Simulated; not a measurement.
# Charge state +4 of P_i (4-fold void) in ZnP2O6 (C2/c), part 2 of 2

Wanted: the geometry of P_i (4-fold void) at charge +4 in ZnP2O6 (C2/c), and the states that it brings. We take a cell of 72 host atoms with 1 P put in.

Plane-wave PAW DFT, PBEsol; relaxation and single points of a defect supercell at fixed charge in a uniform background.

So far. Step 2 (Geometry, PBEsol): Among the atoms that came to bonding distance: O35–P73 1.80 Å (from 2.29); O37–P73 1.80 Å (from 2.29); O41–P73 1.64 Å (from 2.57).

**3. Levels and charges at this geometry**

Level of this step: plane-wave PAW DFT, PBEsol; single point of a charged defect supercell on the structure relaxed with PBEsol.

Defect states can disperse in a cell of this size, so the energy is taken again at a 2×2×2 shifted mesh, on the relaxed structure. This run also reports how far each state near the gap is spread, and the spin density at the nuclei.

The sampling is now a 2×2×2 shifted mesh.

qp4_M1.point/input.yaml

```yaml
crystal:
  checkpoint: "../qp4_M1.relax.run"
  host: checkpoint
total_charge: 4
basis:
  ecutwfc: 420
  xc_grid: 2
hamiltonian:
  xc: pbesol
kpoints:
  mp_grid: { grid: [2, 2, 2], shift: [0.5, 0.5, 0.5] }
magnetization:
  spin_polarized: true
  initial_magnetization: 1
  spin_locking: { lock_magnetization: hard }
scf:
  occupations: { method: fermi_dirac, width: 0.01 }
  max_iter: 60
output:
  forces: true
  eigenvalues: true
  charged_corrections:
    epsilon: [2.92, 3.0, 2.95]
    static_epsilon: [[6.07, 0.0, -0.33], [0.0, 7.97, 0.0], [-0.33, 0.0, 7.91]]
    defect_position: [0.968488, 0.281512, 0.218488]
  eigenstates: { localisation: true }
  populations: true
  efg: {}
checkpoint:
  read: "../qp4_M1.relax.run"
  write: "../qp4_M1.point.run"
  compress: false
  write_wavefunctions: false
  write_every: 100000
```

On the command line:

```console
dft run input.yaml --threads 4 --pin off --max-ram 7536MiB --backend cpu --events-out ev --progress --plain --runs-dir out
```

Numbers of over 12 decimals in the logs are rounded to 6 here.

What it wrote:

```text
[...]
crystal.checkpoint: the structure is that of <dir>, a `relax` run, at its step 19: its result, under pbesol at a charge of 4 e; 73 atoms read, 0 with a starting moment; crystal.structure_sha256 for this input is
[...]
Crystal: 73 atoms, lattice volume = 823.122 Å³
Basis set: ecut = 420 eV, 16069 PW (Γ), exchange–correlation on 144×128×180 points (8 copies of the dense FFT grid, shifted against one another)
Bands: 306, of which v1, the nominal top of the filled ones, is band 233 counted from 1 (232 counted from 0)
Symmetry: 1 space group operations
[...]
k-points: 4 of 8 (time reversal used)
[...]
Stability of the state it starts from, as read at its close in the collinear treatment: not read negative (Ritz values of 1 − χ₀K, real part plus size of imaginary part, from 1.0 to 1.4, by its mixing steps under no symmetry); [...]
Starting moments: Σ|m| = 1 μB on 73 of 73 sites; this step starts from the density that it was given
[...]
iter 1 solved again at ethr=4.25e-7 eV; its pass at ethr=3.10e-3 eV (dr2=1.97e-3 eV) is discarded
[...]
SCF iter   6: F=-65799.361694 eV  HF=-65799.361694 eV  |F-HF|=1.66e-9  |Δ(HF+E_count)|=   1.74e-8  Δρ=6.07e-7 (↑5.99e-7 ↓6.07e-7)  dr2=1.17e-8  dr2_m=1.34e-10  M=1.000 μB ∫|m|=1.047 μB  ethr=1.93e-11  ⟨swp⟩=3.9  Hψ=6072  notcnv=0
SCF 1 converged in 6 iterations: F = -65799.361694 eV  dr2 = 1.17e-8
[...]
SCF converged after 6 iterations
[...]
Magnetization: 1.0000 μB (233.0000 up, 232.0000 down)
Absolute magnetization: 1.0545 μB (∫|ρ↑−ρ↓|, with the PAW one-centre terms)
[...]
Per-site moments (μB) at R_I (Å): [(0.000199886, 0.780387), (0.000125976, 0.815077), (0.000126884, 0.814947), [... 70 left out ...]
Free energy (F): -65799.361694 eV
[...]
Internal energy: -65799.361694 eV  (E = F + TS)
E sigma→0 (E₀):  -65799.361694 eV
Fermi energy:    5.601498 (↑ 7.227558, ↓ 5.418653) eV
[...]
--- Forces (eV/Å), atoms counted from 1 ---
  atom   1  Zn     0.00192724    -0.00022764    -0.00026553
  atom   2  Zn    -0.00248846     0.00103542     0.00051214
  [... 16 atoms left out ...]
  atom  19  P      0.00352421     0.00692939    -0.00331137
  [... 1 atom left out ...]
  atom  21  P      0.00398602    -0.01094164    -0.00457145
  [... 13 atoms left out ...]
  atom  35  O     -0.00103333     0.00414105    -0.00218921
  [... 1 atom left out ...]
  atom  37  O      0.00551691     0.00951665     0.00976384
  [... 3 atoms left out ...]
  atom  41  O     -0.00868110     0.00258040     0.00608714
  [... 5 atoms left out ...]
  atom  47  O     -0.00407852     0.00885147     0.00381628
  [... 2 atoms left out ...]
  atom  50  O     -0.00643452    -0.00121157    -0.00131996
  [... 8 atoms left out ...]
  atom  59  O      0.00289163     0.00060451     0.00463666
  [... 3 atoms left out ...]
  atom  63  O     -0.00039210    -0.00526380     0.00841136
  [... 9 atoms left out ...]
  atom  73  P     -0.00068807    -0.00912616    -0.00294817
  max |Σ_I F_I| component: 1.99e-5 eV/Å
--- PAW observables at the nuclei: V_zz in 10²¹ V/m², potentials from the cell's mean, atoms counted from 1 ---
  [... 36 lines on atoms farther from the defect left out ...]
  atom  19  P  V_zz =    -4.782277   η = 0.4851   by run symmetry: allowed
            electrostatic potential = -1488.441590 V   contact ρ = 15949.743997 e/Å³   contact ρ_s (e/Å³): all electrons -0.051930, valence -0.049529
  [... 2 lines on atoms farther from the defect left out ...]
  atom  21  P  V_zz =    -4.789660   η = 0.4808   by run symmetry: allowed
[...]
atom  35  O  V_zz =   +11.904030   η = 0.8004   by run symmetry: allowed
[...]
atom  37  O  V_zz =   +11.915074   η = 0.7987   by run symmetry: allowed
[...]
atom  41  O  V_zz =   +13.840570   η = 0.4416   by run symmetry: allowed
[...]
atom  47  O  V_zz =   +13.839599   η = 0.4397   by run symmetry: allowed
[...]
atom  50  O  V_zz =   +13.735604   η = 0.3624   by run symmetry: allowed
[...]
atom  59  O  V_zz =   +13.413477   η = 0.3179   by run symmetry: allowed
[...]
atom  63  O  V_zz =   +13.396871   η = 0.3184   by run symmetry: allowed
[...]
atom  73  P  V_zz =    -6.601496   η = 0.2575   by run symmetry: allowed
[...]
--- Charged-cell corrections in eV (Makov–Payne, q = +4.000 e, ε = [2.920, 3.000, 2.950] of the electrons, [[6.070, 0.000, -0.330], [0.000, 7.970, 0.000], [-0.330, 0.000, 7.910]] with the ions) ---
[...]
F Makov-Payne    = n/a  (the rows are of the electrons' constant alone; dft place-levels tells what screens the charge)
[...]
--- Band table (eV; the first three rows and the last of 8) ---
[...]
[... further k-points left out ...]
--- Löwdin populations: 73 sites ---
  site symbol       q [e]    m [muB]
     0     Zn     10.4736     0.0029
     1     Zn     10.4601     0.0001
  [... 16 atoms left out ...]
    18      P      2.8279    -0.0009
  [... 1 atom left out ...]
    20      P      2.8281    -0.0009
  [... 13 atoms left out ...]
    34      O      6.7014     0.1554
  [... 1 atom left out ...]
    36      O      6.7015     0.1551
  [... 3 atoms left out ...]
    40      O      6.6962     0.0271
  [... 5 atoms left out ...]
    46      O      6.6965     0.0270
  [... 2 atoms left out ...]
    49      O      6.7079     0.0013
  [... 8 atoms left out ...]
    58      O      6.7048     0.0025
  [... 3 atoms left out ...]
    62      O      6.7047     0.0025
  [... 9 atoms left out ...]
    72      P      3.3279     0.5542
  spilling = 0.015162 (of n_electrons = 465.000000)
```

Run time: 3.2 min. Hardware: 4 threads of Arm Neoverse V1, shared host; peak memory 5.1 GiB; 13 min of CPU time.

Under PBEsol at a 2×2×2 shifted mesh the largest force component on this structure is 0.02 eV/Å.

States next to the filling edge at the first k-point, on the run's own zero (eigenstates.tsv). The participation number counts the atoms that a state is spread over, of 73; bands count from 0.

| spin | band | energy (eV) | occupation | participation | largest share on | share |
| --- | --- | --- | --- | --- | --- | --- |
| down | 226 | 4.427 | 1.00 | 28.9 | O28 | 0.08 |
| down | 227 | 4.468 | 1.00 | 19.2 | O30 | 0.16 |
| down | 228 | 4.558 | 1.00 | 21.3 | O45 | 0.10 |
| down | 229 | 4.588 | 1.00 | 29.4 | O28 | 0.07 |
| down | 230 | 4.622 | 1.00 | 27.2 | O28 | 0.10 |
| down | 231 | 4.646 | 1.00 | 28.1 | O70 | 0.08 |
| down | 232 | 6.193 | 0.00 | 4.3 | P73 | 0.42 |
| down | 233 | 9.535 | 0.00 | 51.1 | P73 | 0.06 |
| down | 234 | 10.126 | 0.00 | 6.9 | P73 | 0.34 |
| down | 235 | 10.214 | 0.00 | 13.2 | P73 | 0.21 |
| down | 236 | 10.621 | 0.00 | 30.5 | Zn8 | 0.09 |
| up | 227 | 4.466 | 1.00 | 19.2 | O30 | 0.16 |
| up | 228 | 4.556 | 1.00 | 21.8 | O45 | 0.09 |
| up | 229 | 4.585 | 1.00 | 29.3 | O28 | 0.07 |
| up | 230 | 4.619 | 1.00 | 27.1 | O28 | 0.10 |
| up | 231 | 4.644 | 1.00 | 28.2 | O70 | 0.08 |
| up | 232 | 5.001 | 1.00 | 4.8 | P73 | 0.38 |
| up | 233 | 9.458 | 0.00 | 6.2 | P73 | 0.37 |
| up | 234 | 9.469 | 0.00 | 18.7 | P73 | 0.19 |
| up | 235 | 10.130 | 0.00 | 18.3 | P73 | 0.17 |
| up | 236 | 10.547 | 0.00 | 26.2 | P73 | 0.10 |
| up | 237 | 10.759 | 0.00 | 39.1 | Zn1 | 0.08 |

Under PBEsol at the first k-point of a 2×2×2 shifted mesh, the highest filled state is spin up, spread over 5 of 73 atoms, and the lowest empty one, 1.19 eV above it, is spin down, spread over 4 of 73 atoms.

Löwdin populations of the atoms near the centre, and their excess over far atoms of the same element, which can also hold differences between inequivalent host sites (the log counts sites from 0):

| atom | distance from the centre (Å) | electrons | excess |
| --- | --- | --- | --- |
| P73 | 0.70 | 3.328 | 0.520 |
| O37 | 1.83 | 6.702 | -0.112 |
| O35 | 1.83 | 6.701 | -0.112 |
| O41 | 2.16 | 6.696 | -0.117 |
| O47 | 2.16 | 6.696 | -0.117 |
| O63 | 2.36 | 6.705 | -0.109 |
| O59 | 2.36 | 6.705 | -0.109 |
| P19 | 2.72 | 2.828 | 0.020 |

The largest moments in the atoms' spheres: P73 0.14, O35 0.14, O37 0.14, O41 0.03, O47 0.03, O65 0.00 μB.

Isotropic hyperfine couplings from the contact spin densities (Fermi contact term with core polarisation, no dipolar part), the largest:

| atom | isotope | distance from the centre (Å) | contact spin density (e/Å³) | A (MHz) |
| --- | --- | --- | --- | --- |
| P73 | 31P | 0.70 | 14.2 | 3822.5 |
| O37 | 17O | 1.83 | 0.794 | -71.3 |
| O35 | 17O | 1.83 | 0.790 | -71.0 |
| O47 | 17O | 2.16 | 0.184 | -16.5 |
| O41 | 17O | 2.16 | 0.183 | -16.4 |
| P19 | 31P | 2.72 | -0.0519 | -13.9 |
| P21 | 31P | 2.72 | -0.0518 | -13.9 |
| O66 | 17O | 3.89 | 0.0257 | -2.3 |
| O69 | 17O | 3.89 | 0.0256 | -2.3 |
| P9 | 31P | 3.34 | -0.00624 | -1.7 |

**4. Summary of results**

```yaml
charge: +4
total_moment: 1.00 μB, locked in the input
energy_gained_in_the_first_finished_relaxation_of_this_state_as_set_up: 7.80 eV, from the start as set up
largest_displacement_from_the_places_given_at_the_start: 0.70 Å
neighbours_of_p73: O 1.64, O 1.64, O 1.80, O 1.80, O 2.94, O 2.95 Å
highest_filled_state_at_the_first_k_point: spin up, spread over 5 of 73 atoms
lowest_empty_state_at_the_first_k_point: 1.19 eV above it, spin down, spread over 4 of 73 atoms
largest_contact_hyperfine_coupling: 3822 MHz (31P, P73)
```

At charge +4 the cell relaxes by 7.80 eV from its start (a figure that depends in part on that start) in its first finished relaxation; after the last one (PBEsol) atoms stand up to 0.70 Å from the places given at the start; at the first k-point the highest filled state is spread over 5 of 73 atoms and the lowest empty one lies 1.19 eV above it. The energy fell by 7.802 eV from the randomly displaced start; against the sites as typed, P73 ends farthest off, by 0.70 Å, once the mean shift is taken out. P73 ends 0.70 Å from where it was put, so the defect's name tells the start alone. Atoms in the farther half of the cell moved by 0.11 Å (median): the host may distort by itself, the coarse k-points may move its atoms, or the cell is too small for the defect's strain, so these moves and energies may not be those of an isolated defect. Limits: PBEsol makes the gap too small and tends to spread out bound carriers.

[Logs are printed without paths, hosts, clocks, repeated set-up lines and the standing remarks that a program may print on its own settings, such as how far it seeks lower states.]

[Hosts, paths, dates, database ids (printed as entryN), source tags and the programs' standing remarks are cut or masked in the printed files.]

[A defect's name tells the site on which it was built; relaxed atoms can leave that site.]

[For some hosts the program warned that the k-mesh of the response run may be too coarse for force constants and the static dielectric constant; such warnings are not shown here.]
